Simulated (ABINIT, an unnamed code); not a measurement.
# RbBr (Pm-3m): the gap against temperature, part 2 of 2

Wanted: the electron-phonon correction to the gap of RbBr (Pm-3m).

ABINIT 10.8.3; DFT LDA, scalar-relativistic, plane waves, PseudoDojo norm-conserving pseudopotentials.

So far. Step 13 (Band edges against temperature): At 0 K, on the mass shell, the valence top moves by +24 meV and the conduction bottom by -13 meV; Fan and Debye-Waller terms largely cancel. Step 14 (Electron-phonon self-energy): At 0 K, on the mass shell, the valence top moves by +29 meV and the conduction bottom by -18 meV; Fan and Debye-Waller terms largely cancel. The relaxed cell has a = 3.968 Å (conventional setting).

### Step 15. Electron-phonon self-energy

On the same mesh the broadening is made smaller; the limit of no broadening needs ever denser meshes.

The input, zpr.abi:

```
# electron-phonon self-energy
optdriver 7
eph_task 4
getwfk_filepath "nscfo_WFK"
getddb_filepath "all_DDB"
getdvdb_filepath "all_DVDB"
getpot_filepath "gso_POT"
eph_stern 1
ddb_ngqpt 2 2 2
eph_ngqpt_fine 12 12 12
eph_intmeth 1
zcut 0.02 eV
tmesh 0.0 100.0 7
gw_qprange 0
symsigma 1
eph_np_pqbks 1 2 1 1 1
dipquad 0
quadquad 0
prtphdos 0
ph_nqpath 0

# basis, mesh and filling
ecut 18.0
ngkpt 12 12 12
nshiftk 1
shiftk 0.0 0.0 0.0
istwfk *1
occopt 1
nband 14
nstep 100
diemac 9.0
prtebands 0
prtgsr 0
useylm 1

# cell and atoms
acell 7.498613692 7.498613692 7.498613692
rprim 
    1.0 0.0 0.0
    0.0 1.0 0.0
    0.0 0.0 1.0
ntypat 2
znucl 37 35
natom 2
typat 1 2
xred 
    0.0 0.0 0.0
    0.5 0.5 0.5
pp_dirpath "./pseudo"
pseudos "Rb.upf, Br.upf"
```

Run with:

```bash
OMP_NUM_THREADS=1 mpirun -n 2 abinit zpr.abi > zpr.log
```

This step gave:

* zero-point shift of the gap: -65 meV
* shift of the gap at 300 K: -273 meV

At zero temperature. Terms at the band edges:

| edge | k (fractions) | Kohn-Sham level (eV) | Fan (meV) | Debye-Waller (meV) | sum (meV) | Z |
| --- | --- | --- | --- | --- | --- | --- |
| valence top | 0.5 0.5 0 | 0.66 | -309 | 357 | 47 | 0.728 |
| conduction bottom | 0 0 0 | 4.767 | -324 | 306 | -18 | 0.973 |

At 0 K, on the mass shell, the valence top moves by +47 meV and the conduction bottom by -18 meV; Fan and Debye-Waller terms largely cancel.

### Step 16. The sums compared

A converged shift doesn't depend on mesh or broadening.

On the mass shell; meshes finer than the solved one use interpolated potentials. Shifts by mesh:

| q mesh of the sum | broadening (eV) | shift at 0 K (meV) | shift at 300 K (meV) |
| --- | --- | --- | --- |
| 2x2x2 | 0.1 | -13 | -51 |
| 6x6x6 | 0.1 | -37 | -169 |
| 12x12x12 | 0.1 | -47 | -202 |
| 12x12x12 | 0.02 | -65 | -273 |

### Step 17. The same in the unnamed code

A second program on the same cell, potentials, cutoff and meshes tests the implementation of the phonon response, not its convergence. Its field response is summed in its own way.

This step: DFT LDA, scalar-relativistic, plane waves, PseudoDojo norm-conserving pseudopotentials (unnamed code).

The input, input.yaml:

```yaml
crystal:
  lattice:
    - [3.9680954792, 0.0, 0.0]
    - [0.0, 3.9680954792, 0.0]
    - [0.0, 0.0, 3.9680954792]
  atoms:
    - { symbol: Rb, position: [0.0, 0.0, 0.0] }
    - { symbol: Br, position: [0.5, 0.5, 0.5] }
kpoints:
  mp_grid: { grid: [6, 6, 6] }
hamiltonian:
  xc: lda
  pseudopotentials: { kind: nc, accuracy: standard }
scf:
  occupations: { method: fixed }
output:
  eigenvalues: true
basis:
  ecutwfc: 489.805
phonons:
  method: dfpt
  dielectric: true
  rigid_motions: translations
  qmesh: [2, 2, 2]
  temperatures: { t_max: 1000, t_step: 50 }
  qpath:
    path:
      - [[0.0, 0.0, 0.0], [0.0, 0.5, 0.0], [0.5, 0.5, 0.0], [0.0, 0.0, 0.0], [0.5, 0.5, 0.5], [0.0, 0.5, 0.0]]
      - [[0.5, 0.5, 0.5], [0.5, 0.5, 0.0]]
    npoints: 10
```

Run with:

```bash
dft run input.yaml --threads 2 --pin off --max-ram 4096MiB --backend cpu --events-out ev --progress --plain --runs-dir out
```

Elapsed: 44 s, on 2 threads; peak memory 0.43 GiB; 86 s of CPU time.

This step gave:

```
sum-rule residual before enforcement             : 7.33e-5 eV/Å²
miss of the charge sum rule                      : 0.004080 e
estimated error of the dielectric tensor         : 0.008083
estimated error of the Born charges              : 0.01248 e
mean frequency                                   : 75.7 cm⁻¹
Debye temperature (second moment)                : 146 K
logarithmic mean frequency                       : 72.3 cm⁻¹
mean high-frequency dielectric constant          : 3.165
largest Born charge in size (third of the trace) : 1.227 e
mean static dielectric constant                  : 6.845
highest mode moved by the LO-TO term             : 129.9 cm⁻¹
vibrational entropy at 300 K                     : 51.49 J/(mol atoms K)
```

Transverse modes. Lines of the infrared spectrum (strongest = 100):

| position (cm⁻¹) | label | IR intensity ((D/Å)²/amu), degenerate modes summed, relative |
| --- | --- | --- |
| 88 | T1u | 100 |

### Step 18. The two compared: ABINIT PseudoDojo and the unnamed code, PseudoDojo

Worked out from the results:

```yaml
root_mean_square_difference: 0 cm⁻¹
largest_difference: 0.01 cm⁻¹
root_mean_square_difference_on_the_path: 0 cm⁻¹
largest_difference_on_the_path: 0.2 cm⁻¹
```

The two runs side by side. Further quantities:

| quantity | ABINIT PseudoDojo | unnamed code, PseudoDojo |
| --- | --- | --- |
| mean ε∞ | 3.175 | 3.165 |
| largest Born charge in size (e; the first before, the second after the charge sum rule) | 1.234 | 1.227 |

The interpolated bands of the two lie on top of each other.

At the solved wavevectors the largest difference (acoustic modes at Γ apart) is 0.010 % of the highest mode.

### Step 19. Outcome

```json
{"space group after relaxation": "Pm-3m", "volume per atom": "31.2 Å³", "highest optical zone-centre mode (no LO-TO term)": "88.3 cm⁻¹", "highest mode moved by the LO-TO term": "130.1 cm⁻¹", "mean high-frequency dielectric constant": "3.17", "largest Born charge in size (third of the trace)": "1.23 e", "mean static dielectric constant": "6.88", "q mesh": "2×2×2", "lowest mode on the q mesh (acoustic ones at the zone centre apart)": "53.5 cm⁻¹", "zero-point energy per atom": "14.1 meV", "heat capacity at 300 K": "24.7 J/(mol atoms K)", "vibrational entropy at 300 K": "51.5 J/(mol atoms K)", "Kohn-Sham gap on the mesh": "4.11 eV", "zero-point shift of the gap": "-65 meV", "shift of the gap at 300 K": "-273 meV", "imaginary modes on the q mesh": "none", "largest difference from the unnamed code, PseudoDojo": "0.01 cm⁻¹"}
```

**Reading.** Electron-phonon coupling alone, on the mass shell and without the expansion of the lattice, changes the 4.11 eV Kohn-Sham gap of RbBr (Pm-3m) by -65 meV at 0 K and by -273 meV at 300 K, in the last sum; the other sums gave -13, -37 and -47 meV at 0 K, so the value is not converged. At the LDA level the optical modes of RbBr (Pm-3m) at the zone centre (no LO-TO term) lie at 88 cm⁻¹. The base run prints -1.0 GPa, mostly the error of a finite basis; the relaxation, with a smoothed cutoff, had brought the cell to rest. Along the directions run, the highest mode that the macroscopic field moves lies at 130 cm⁻¹. Lattice motion raises the mean dielectric constant from 3.175 to 6.884. The Born charge of Br is -1.234 e against a formal charge of -1, somewhat above it. The Lyddane-Sachs-Teller relation holds: (ωLO/ωTO)² is 2.17 and ε₀/ε∞ is 2.17. ABINIT PseudoDojo and the unnamed code, PseudoDojo agree to 0.01 cm⁻¹ (0.010 % of the highest mode compared) on all solved modes but the acoustic ones at Γ, without the LO-TO term. These are harmonic frequencies at zero temperature: anharmonic shifts and linewidths and thermal expansion are left out. The unnamed code warns that the cutoff lies 18 % under the one recommended for these files; agreement at one cutoff is not convergence. The q mesh stands for a supercell only 7.9 Å across, so branches between the solved wavevectors are rough. The structure comes from a database and need not be the phase that is stable at ambient conditions.

[Host names and launcher messages were left out of these logs when they were recorded.]

[Logs are printed without paths, hosts, clocks, repeated set-up lines and the standing remarks that a program may print on its own settings, such as how far it seeks lower states.]

[Hosts, paths, dates, database ids (printed as entryN), source tags and the programs' standing remarks are cut or masked in the printed files.]
